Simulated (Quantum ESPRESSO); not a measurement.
# ZrC (Fm-3m): what a setting does to the phonons, part 3 of 7

Which settings are enough for the phonons of ZrC (Fm-3m)?

Quantum ESPRESSO 7.5; DFT LDA, scalar-relativistic, plane waves, PseudoDojo norm-conserving pseudopotentials.

So far. Step 17 (Zone-centre response, cutoff 102 Ry): The highest optical mode lies at 448.4 cm⁻¹, +0.0 from the run before. The relaxed cell has a = 4.643 Å (conventional setting).

The database entry behind the starting cell differs from later determinations by our own check (an axis about 0.7 % long against later determinations), so it need not match the best structure at ambient conditions.

## (18) The series together: ecutwfc

No sum rule. Series, by row:

```csv
ecutwfc (Ry),mode 1 (cm⁻¹),mode 2 (cm⁻¹),mode 3 (cm⁻¹),mode 4 (cm⁻¹),mode 5 (cm⁻¹),mode 6 (cm⁻¹),pressure (GPa),CPU time (s)
29,0.49,0.49,0.49,436.8,436.8,436.8,-67.57,113.6
41,0.58,0.58,0.58,446.2,446.2,446.2,-22.27,129.4
53,-0.24,-0.24,-0.24,452.6,452.6,452.6,-4.93,236
66,0.49,0.49,0.49,448.4,448.4,448.4,-0.84,378.8
82,0.54,0.54,0.54,448.4,448.4,448.4,-0.05,429.6
102,-0.77,-0.77,-0.77,448.4,448.4,448.4,0.01,691.8
```

Shifts of the modes along the series. Frequency less that of the tightest run, optical mode 1 against ecutwfc:

```csv
ecutwfc (Ry),"frequency less that of the tightest run, optical mode 1 (cm⁻¹)"
29.0,-11.7
41.0,-2.24
53.0,4.22
66.0,0.02
82.0,-0.03
102.0,0
```

The optical modes lie up to 11.7 cm⁻¹ from the reference run of the series, and 0.03 cm⁻¹ in the run next to it. These are the frequencies of ph.x before the sum rule.

## (19) Ground state, k mesh 2×2×2

Contents of scf.in:

```
&CONTROL
  calculation = 'scf'
  prefix      = 'x'
  outdir      = './tmp'
  pseudo_dir  = './pseudo'
  tprnfor     = .true.
  tstress     = .true.
/
&SYSTEM
  ibrav       = 0
  nat         = 2
  ntyp        = 2
  ecutwfc     = 82.0
  occupations = 'smearing'
  smearing    = 'mv'
  degauss     = 0.02
/
&ELECTRONS
  conv_thr         = 1.0d-12
  mixing_beta      = 0.7
  electron_maxstep = 100
/
ATOMIC_SPECIES
 Zr     91.2240  Zr.upf
 C      12.0110  C.upf
CELL_PARAMETERS angstrom
    -2.321724328    0.000000000    2.321724328
     0.000000000    2.321724328    2.321724328
    -2.321724328    2.321724328    0.000000000
ATOMIC_POSITIONS crystal
 Zr     0.500000000   0.500000000   0.500000000
 C      0.000000000   0.000000000   0.000000000
K_POINTS automatic
 2 2 2 0 0 0
```

Run with:

```
$ OMP_NUM_THREADS=1 mpirun -n 4 pw.x -nk 2 -in scf.in > scf.out
```

The program printed:

```text
[banners, grids, parts of the stress and lines that vanish by symmetry left out]
[banner, memory and clock lines left out]
Program PWSCF v.7.5

[...]
kinetic-energy cutoff     =      82.0000  Ry
     charge density cutoff     =     328.0000  Ry
     scf convergence threshold =      1.0E-12
[...]
Exchange-correlation= SLA  PW   NOGX NOGC
                           (   1   4   0   0   0   0   0)
[...]
48 Sym. Ops., with inversion, found
[...]
number of k points=     3  Marzari-Vanderbilt smearing, width (Ry)=  0.0200
[...]
End of self-consistent calculation
[...]
the Fermi energy is    15.9252 ev
!    total energy              =    -113.47785642 Ry
[...]
convergence has been achieved in  23 iterations
[...]
atom    1 type  1   force =     0.00000000    0.00000000    0.00000000
     atom    2 type  2   force =     0.00000000    0.00000000    0.00000000
     Total force =     0.000000     Total SCF correction =     0.000000
[...]
total   stress  (Ry/bohr**3)                   (kbar)     P=       91.77
[...]
XML data file, charge density, pseudopotentials, collected wavefunctions
```

The job ended after 1.6 s (4 MPI ranks of Intel Xeon 6975P-C (Granite Rapids), shared host; 5.7 s of CPU time).

## (20) Zone-centre response, k mesh 2×2×2

The response is a sum over the zone, so the k mesh is scanned at a fixed cell.

It starts from a fresh copy of the ground state of step 19.

Contents of ph.in:

```
phonons
&INPUTPH
  prefix       = 'x'
  outdir       = './tmp'
  fildyn       = 's.dyn'
  tr2_ph       = 1.0d-18
  alpha_mix(1) = 0.4
  nmix_ph      = 8
/
0.000000000000 0.000000000000 0.000000000000
```

Run with:

```
$ OMP_NUM_THREADS=1 mpirun -n 4 ph.x -nk 2 -in ph.in > ph.out
```

The program printed:

```text
[banners, grids, parts of the stress and lines that vanish by symmetry left out]
[banner, memory and clock lines left out]
Program PHONON v.7.5

[...]
Exchange-correlation= PW
                           (   1   4   0   0   0   0   0)
[...]
kinetic-energy cut-off    =      82.0000  Ry
     charge density cut-off    =     328.0000  Ry
     convergence threshold     =      1.0E-18
[...]
Exchange-correlation= PW
                           (   1   4   0   0   0   0   0)
[...]
q = (   0.0000000   0.0000000   0.0000000 )
     49 Sym.Ops. (with q -> -q+G )
     G cutoff =  319.8624  (   8433 G-vectors)     FFT grid: ( 36, 36, 36)
     number of k points=     3  Marzari-Vanderbilt smearing, width (Ry)=  0.0200
[...]
Mode symmetry, O_h (m-3m)  point group:
[...]
Representation #   1 modes #   1   2   3
[...]
End of self-consistent calculation
     Convergence has been achieved
     Representation #   2 modes #   4   5   6
[...]
End of self-consistent calculation
     Convergence has been achieved
[...]
q = (    0.000000000   0.000000000   0.000000000 )
[...]
freq (    1) =       0.025428 [THz] =       0.848179 [cm-1]
     freq (    2) =       0.025428 [THz] =       0.848179 [cm-1]
     freq (    3) =       0.025428 [THz] =       0.848179 [cm-1]
     freq (    4) =      20.719661 [THz] =     691.133512 [cm-1]
     freq (    5) =      20.719661 [THz] =     691.133512 [cm-1]
     freq (    6) =      20.719661 [THz] =     691.133512 [cm-1]
[...]
Mode symmetry, O_h (m-3m)  point group:
     freq (   1-   3) =          0.8  [cm-1]   --> T_1u G_15  G_4- I
     freq (   4-   6) =        691.1  [cm-1]   --> T_1u G_15  G_4- I
```

Wall time 5.5 s (4 MPI ranks); 21 s of CPU time.

## (21) Ground state, k mesh 3×3×3

scf.in, as its differences from that of step 19:

```diff
@@ -33,2 +33,2 @@
 K_POINTS automatic
- 2 2 2 0 0 0
+ 3 3 3 0 0 0
```

Run with:

```
$ OMP_NUM_THREADS=1 mpirun -n 4 pw.x -nk 4 -in scf.in > scf.out
```

The program printed:

```text
[banners, grids, parts of the stress and lines that vanish by symmetry left out]
[banner, memory and clock lines left out]
Program PWSCF v.7.5

[...]
kinetic-energy cutoff     =      82.0000  Ry
     charge density cutoff     =     328.0000  Ry
     scf convergence threshold =      1.0E-12
[...]
Exchange-correlation= SLA  PW   NOGX NOGC
                           (   1   4   0   0   0   0   0)
[...]
48 Sym. Ops., with inversion, found
[...]
number of k points=     4  Marzari-Vanderbilt smearing, width (Ry)=  0.0200
[...]
End of self-consistent calculation
[...]
the Fermi energy is    15.2017 ev
!    total energy              =    -113.55696651 Ry
[...]
convergence has been achieved in  16 iterations
[...]
atom    1 type  1   force =     0.00000000   -0.00000000    0.00000000
     atom    2 type  2   force =    -0.00000000    0.00000000   -0.00000000
     Total force =     0.000000     Total SCF correction =     0.000000
[...]
total   stress  (Ry/bohr**3)                   (kbar)     P=        8.63
[...]
XML data file, charge density, pseudopotentials, collected wavefunctions
```

Run time: 1.9 s. Hardware: 4 MPI ranks; 6.7 s of CPU time.

## (22) Linear response at Γ, k mesh 3×3×3

It starts from a fresh copy of the ground state of step 21.

ph.in is that of step 20.

Run with:

```
$ OMP_NUM_THREADS=1 mpirun -n 4 ph.x -nk 4 -in ph.in > ph.out
```

The program printed:

```text
[banners, grids, parts of the stress and lines that vanish by symmetry left out]
[banner, memory and clock lines left out]
Program PHONON v.7.5

[...]
Exchange-correlation= PW
                           (   1   4   0   0   0   0   0)
[...]
kinetic-energy cut-off    =      82.0000  Ry
     charge density cut-off    =     328.0000  Ry
     convergence threshold     =      1.0E-18
[...]
Exchange-correlation= PW
                           (   1   4   0   0   0   0   0)
[...]
q = (   0.0000000   0.0000000   0.0000000 )
     49 Sym.Ops. (with q -> -q+G )
     G cutoff =  319.8624  (  16865 G-vectors)     FFT grid: ( 36, 36, 36)
     number of k points=     4  Marzari-Vanderbilt smearing, width (Ry)=  0.0200
[...]
Mode symmetry, O_h (m-3m)  point group:
[...]
Representation #   1 modes #   1   2   3
[...]
End of self-consistent calculation
     Convergence has been achieved
     Representation #   2 modes #   4   5   6
[...]
End of self-consistent calculation
     Convergence has been achieved
[...]
q = (    0.000000000   0.000000000   0.000000000 )
[...]
freq (    1) =       0.013383 [THz] =       0.446414 [cm-1]
     freq (    2) =       0.013383 [THz] =       0.446414 [cm-1]
     freq (    3) =       0.013383 [THz] =       0.446414 [cm-1]
     freq (    4) =      16.183402 [THz] =     539.820169 [cm-1]
     freq (    5) =      16.183402 [THz] =     539.820169 [cm-1]
     freq (    6) =      16.183402 [THz] =     539.820169 [cm-1]
[...]
Mode symmetry, O_h (m-3m)  point group:
     freq (   1-   3) =          0.4  [cm-1]   --> T_1u G_15  G_4- I
     freq (   4-   6) =        539.8  [cm-1]   --> T_1u G_15  G_4- I
```

Elapsed: 6.2 s, on 4 MPI ranks.

## (23) Ground state, k mesh 4×4×4

scf.in, as its differences from that of step 21:

```diff
@@ -33,2 +33,2 @@
 K_POINTS automatic
- 3 3 3 0 0 0
+ 4 4 4 0 0 0
```

Run with:

```
$ OMP_NUM_THREADS=1 mpirun -n 4 pw.x -nk 4 -in scf.in > scf.out
```

The program printed:

```text
[banners, grids, parts of the stress and lines that vanish by symmetry left out]
[banner, memory and clock lines left out]
Program PWSCF v.7.5

[...]
kinetic-energy cutoff     =      82.0000  Ry
     charge density cutoff     =     328.0000  Ry
     scf convergence threshold =      1.0E-12
[...]
Exchange-correlation= SLA  PW   NOGX NOGC
                           (   1   4   0   0   0   0   0)
[...]
48 Sym. Ops., with inversion, found
[...]
number of k points=     8  Marzari-Vanderbilt smearing, width (Ry)=  0.0200
[...]
End of self-consistent calculation
[...]
the Fermi energy is    15.1295 ev
!    total energy              =    -113.56806756 Ry
[...]
convergence has been achieved in  14 iterations
[...]
atom    1 type  1   force =    -0.00000000    0.00000000    0.00000000
     atom    2 type  2   force =     0.00000000    0.00000000    0.00000000
     Total force =     0.000000     Total SCF correction =     0.000000
[...]
total   stress  (Ry/bohr**3)                   (kbar)     P=      -10.15
[...]
XML data file, charge density, pseudopotentials, collected wavefunctions
```

The job ended after 1.9 s (4 MPI ranks; 7 s of CPU time).

## (24) Zone-centre response, k mesh 4×4×4

It starts from a fresh copy of the ground state of step 23.

ph.in is that of step 22.

Run with:

```
$ OMP_NUM_THREADS=1 mpirun -n 4 ph.x -nk 4 -in ph.in > ph.out
```

The program printed:

```text
[banners, grids, parts of the stress and lines that vanish by symmetry left out]
[banner, memory and clock lines left out]
Program PHONON v.7.5

[...]
Exchange-correlation= PW
                           (   1   4   0   0   0   0   0)
[...]
kinetic-energy cut-off    =      82.0000  Ry
     charge density cut-off    =     328.0000  Ry
     convergence threshold     =      1.0E-18
[...]
Exchange-correlation= PW
                           (   1   4   0   0   0   0   0)
[...]
q = (   0.0000000   0.0000000   0.0000000 )
     49 Sym.Ops. (with q -> -q+G )
     G cutoff =  319.8624  (  16865 G-vectors)     FFT grid: ( 36, 36, 36)
     number of k points=     8  Marzari-Vanderbilt smearing, width (Ry)=  0.0200
[...]
Mode symmetry, O_h (m-3m)  point group:
[...]
Representation #   1 modes #   1   2   3
[...]
End of self-consistent calculation
     Convergence has been achieved
     Representation #   2 modes #   4   5   6
[...]
End of self-consistent calculation
     Convergence has been achieved
[...]
q = (    0.000000000   0.000000000   0.000000000 )
[...]
freq (    1) =       0.020310 [THz] =       0.677468 [cm-1]
     freq (    2) =       0.020310 [THz] =       0.677468 [cm-1]
     freq (    3) =       0.020310 [THz] =       0.677468 [cm-1]
     freq (    4) =      13.743162 [THz] =     458.422548 [cm-1]
     freq (    5) =      13.743162 [THz] =     458.422548 [cm-1]
     freq (    6) =      13.743162 [THz] =     458.422548 [cm-1]
[...]
Mode symmetry, O_h (m-3m)  point group:
     freq (   1-   3) =          0.7  [cm-1]   --> T_1u G_15  G_4- I
     freq (   4-   6) =        458.4  [cm-1]   --> T_1u G_15  G_4- I
```

Run time: 8.4 s. Hardware: 4 MPI ranks.

## (25) Ground state, k mesh 6×6×6

scf.in, as its differences from that of step 23:

```diff
@@ -33,2 +33,2 @@
 K_POINTS automatic
- 4 4 4 0 0 0
+ 6 6 6 0 0 0
```

Run with:

```
$ OMP_NUM_THREADS=1 mpirun -n 4 pw.x -nk 4 -in scf.in > scf.out
```

The program printed:

```text
[banners, grids, parts of the stress and lines that vanish by symmetry left out]
[banner, memory and clock lines left out]
Program PWSCF v.7.5

[...]
kinetic-energy cutoff     =      82.0000  Ry
     charge density cutoff     =     328.0000  Ry
     scf convergence threshold =      1.0E-12
[...]
Exchange-correlation= SLA  PW   NOGX NOGC
                           (   1   4   0   0   0   0   0)
[...]
48 Sym. Ops., with inversion, found
[...]
number of k points=    16  Marzari-Vanderbilt smearing, width (Ry)=  0.0200
[...]
End of self-consistent calculation
[...]
the Fermi energy is    15.2824 ev
!    total energy              =    -113.57009757 Ry
[...]
convergence has been achieved in  19 iterations
[...]
atom    1 type  1   force =    -0.00000000   -0.00000000    0.00000000
     atom    2 type  2   force =     0.00000000    0.00000000   -0.00000000
     Total force =     0.000000     Total SCF correction =     0.000000
[...]
total   stress  (Ry/bohr**3)                   (kbar)     P=        0.62
[...]
XML data file, charge density, pseudopotentials, collected wavefunctions
```

Run time: 3.8 s. Hardware: 4 MPI ranks; 15 s of CPU time.

## (26) Zone-centre response, k mesh 6×6×6

It starts from a fresh copy of the ground state of step 25.

ph.in is that of step 24.

Run with:

```
$ OMP_NUM_THREADS=1 mpirun -n 4 ph.x -nk 4 -in ph.in > ph.out
```

The program printed:

```text
[banners, grids, parts of the stress and lines that vanish by symmetry left out]
[banner, memory and clock lines left out]
Program PHONON v.7.5

[...]
Exchange-correlation= PW
                           (   1   4   0   0   0   0   0)
[...]
kinetic-energy cut-off    =      82.0000  Ry
     charge density cut-off    =     328.0000  Ry
     convergence threshold     =      1.0E-18
[...]
Exchange-correlation= PW
                           (   1   4   0   0   0   0   0)
[...]
q = (   0.0000000   0.0000000   0.0000000 )
     49 Sym.Ops. (with q -> -q+G )
     G cutoff =  319.8624  (  16865 G-vectors)     FFT grid: ( 36, 36, 36)
     number of k points=    16  Marzari-Vanderbilt smearing, width (Ry)=  0.0200
[...]
Mode symmetry, O_h (m-3m)  point group:
[...]
Representation #   1 modes #   1   2   3
[...]
End of self-consistent calculation
     Convergence has been achieved
     Representation #   2 modes #   4   5   6
[...]
End of self-consistent calculation
     Convergence has been achieved
[...]
q = (    0.000000000   0.000000000   0.000000000 )
[...]
freq (    1) =      -0.017947 [THz] =      -0.598645 [cm-1]
     freq (    2) =      -0.017947 [THz] =      -0.598645 [cm-1]
     freq (    3) =      -0.017947 [THz] =      -0.598645 [cm-1]
     freq (    4) =      11.398069 [THz] =     380.198666 [cm-1]
     freq (    5) =      11.398069 [THz] =     380.198666 [cm-1]
     freq (    6) =      11.398069 [THz] =     380.198666 [cm-1]
[...]
Mode symmetry, O_h (m-3m)  point group:
     freq (   1-   3) =         -0.6  [cm-1]   --> T_1u G_15  G_4- I
     freq (   4-   6) =        380.2  [cm-1]   --> T_1u G_15  G_4- I
```

Elapsed: 14 s, on 4 MPI ranks; 54 s of CPU time.

## (27) Ground state, k mesh 8×8×8

scf.in, as its differences from that of step 25:

```diff
@@ -33,2 +33,2 @@
 K_POINTS automatic
- 6 6 6 0 0 0
+ 8 8 8 0 0 0
```

Run with:

```
$ OMP_NUM_THREADS=1 mpirun -n 4 pw.x -nk 4 -in scf.in > scf.out
```

The program printed:

```text
[banners, grids, parts of the stress and lines that vanish by symmetry left out]
[banner, memory and clock lines left out]
Program PWSCF v.7.5

[...]
kinetic-energy cutoff     =      82.0000  Ry
     charge density cutoff     =     328.0000  Ry
     scf convergence threshold =      1.0E-12
[...]
Exchange-correlation= SLA  PW   NOGX NOGC
                           (   1   4   0   0   0   0   0)
[...]
48 Sym. Ops., with inversion, found
[...]
number of k points=    29  Marzari-Vanderbilt smearing, width (Ry)=  0.0200
[...]
End of self-consistent calculation
[...]
the Fermi energy is    15.2934 ev
!    total energy              =    -113.57088035 Ry
[...]
convergence has been achieved in  19 iterations
[...]
atom    1 type  1   force =     0.00000000    0.00000000   -0.00000000
     atom    2 type  2   force =    -0.00000000   -0.00000000    0.00000000
     Total force =     0.000000     Total SCF correction =     0.000000
[...]
total   stress  (Ry/bohr**3)                   (kbar)     P=       -0.85
[...]
XML data file, charge density, pseudopotentials, collected wavefunctions
```

Wall time 4.3 s (4 MPI ranks).

## (28) Linear response at Γ, k mesh 8×8×8

It starts from a fresh copy of the ground state of step 27.

ph.in is that of step 26.

Run with:

```
$ OMP_NUM_THREADS=1 mpirun -n 4 ph.x -nk 4 -in ph.in > ph.out
```

The program printed:

```text
[banners, grids, parts of the stress and lines that vanish by symmetry left out]
[banner, memory and clock lines left out]
Program PHONON v.7.5

[...]
Exchange-correlation= PW
                           (   1   4   0   0   0   0   0)
[...]
kinetic-energy cut-off    =      82.0000  Ry
     charge density cut-off    =     328.0000  Ry
     convergence threshold     =      1.0E-18
[...]
Exchange-correlation= PW
                           (   1   4   0   0   0   0   0)
[...]
q = (   0.0000000   0.0000000   0.0000000 )
     49 Sym.Ops. (with q -> -q+G )
     G cutoff =  319.8624  (  16865 G-vectors)     FFT grid: ( 36, 36, 36)
     number of k points=    29  Marzari-Vanderbilt smearing, width (Ry)=  0.0200
[...]
Mode symmetry, O_h (m-3m)  point group:
[...]
Representation #   1 modes #   1   2   3
[...]
End of self-consistent calculation
     Convergence has been achieved
     Representation #   2 modes #   4   5   6
[...]
End of self-consistent calculation
     Convergence has been achieved
[...]
q = (    0.000000000   0.000000000   0.000000000 )
[...]
freq (    1) =      -0.005805 [THz] =      -0.193620 [cm-1]
     freq (    2) =      -0.005805 [THz] =      -0.193620 [cm-1]
     freq (    3) =      -0.005805 [THz] =      -0.193620 [cm-1]
     freq (    4) =      13.927781 [THz] =     464.580766 [cm-1]
     freq (    5) =      13.927781 [THz] =     464.580766 [cm-1]
     freq (    6) =      13.927781 [THz] =     464.580766 [cm-1]
[...]
Mode symmetry, O_h (m-3m)  point group:
     freq (   1-   3) =         -0.2  [cm-1]   --> T_1u G_15  G_4- I
     freq (   4-   6) =        464.6  [cm-1]   --> T_1u G_15  G_4- I
```

Elapsed: 22 s, on 4 MPI ranks; 89 s of CPU time.

## (29) Zone-centre response, k mesh 16×16×16

It starts from a fresh copy of the ground state of step 4.

ph.in is that of step 28.

The program printed:

```text
[banners, grids, parts of the stress and lines that vanish by symmetry left out]
[banner, memory and clock lines left out]
Program PHONON v.7.5

[...]
Exchange-correlation= PW
                           (   1   4   0   0   0   0   0)
[...]
kinetic-energy cut-off    =      82.0000  Ry
     charge density cut-off    =     328.0000  Ry
     convergence threshold     =      1.0E-18
[...]
Exchange-correlation= PW
                           (   1   4   0   0   0   0   0)
[...]
q = (   0.0000000   0.0000000   0.0000000 )
     49 Sym.Ops. (with q -> -q+G )
     G cutoff =  319.8624  (  16865 G-vectors)     FFT grid: ( 36, 36, 36)
     number of k points=   145  Marzari-Vanderbilt smearing, width (Ry)=  0.0200
[...]
Mode symmetry, O_h (m-3m)  point group:
[...]
Representation #   1 modes #   1   2   3
[...]
End of self-consistent calculation
     Convergence has been achieved
     Representation #   2 modes #   4   5   6
[...]
End of self-consistent calculation
     Convergence has been achieved
[...]
q = (    0.000000000   0.000000000   0.000000000 )
[...]
freq (    1) =       0.016098 [THz] =       0.536962 [cm-1]
     freq (    2) =       0.016098 [THz] =       0.536962 [cm-1]
     freq (    3) =       0.016098 [THz] =       0.536962 [cm-1]
     freq (    4) =      13.442349 [THz] =     448.388498 [cm-1]
     freq (    5) =      13.442349 [THz] =     448.388498 [cm-1]
     freq (    6) =      13.442349 [THz] =     448.388498 [cm-1]
[...]
Mode symmetry, O_h (m-3m)  point group:
     freq (   1-   3) =          0.5  [cm-1]   --> T_1u G_15  G_4- I
     freq (   4-   6) =        448.4  [cm-1]   --> T_1u G_15  G_4- I
```

The job ended after 98 s (4 MPI ranks; 6.5 min of CPU time).

The highest optical mode lies at 448.4 cm⁻¹, -16.2 from the run before.

(Part 3 of 7 ends here.)

[Host names and launcher messages were left out of these logs when they were recorded.]

[Logs are printed without paths, hosts, clocks, repeated set-up lines and the standing remarks that a program may print on its own settings, such as how far it seeks lower states.]

[Hosts, paths, dates, database ids (printed as entryN), source tags and the programs' standing remarks are cut or masked in the printed files.]
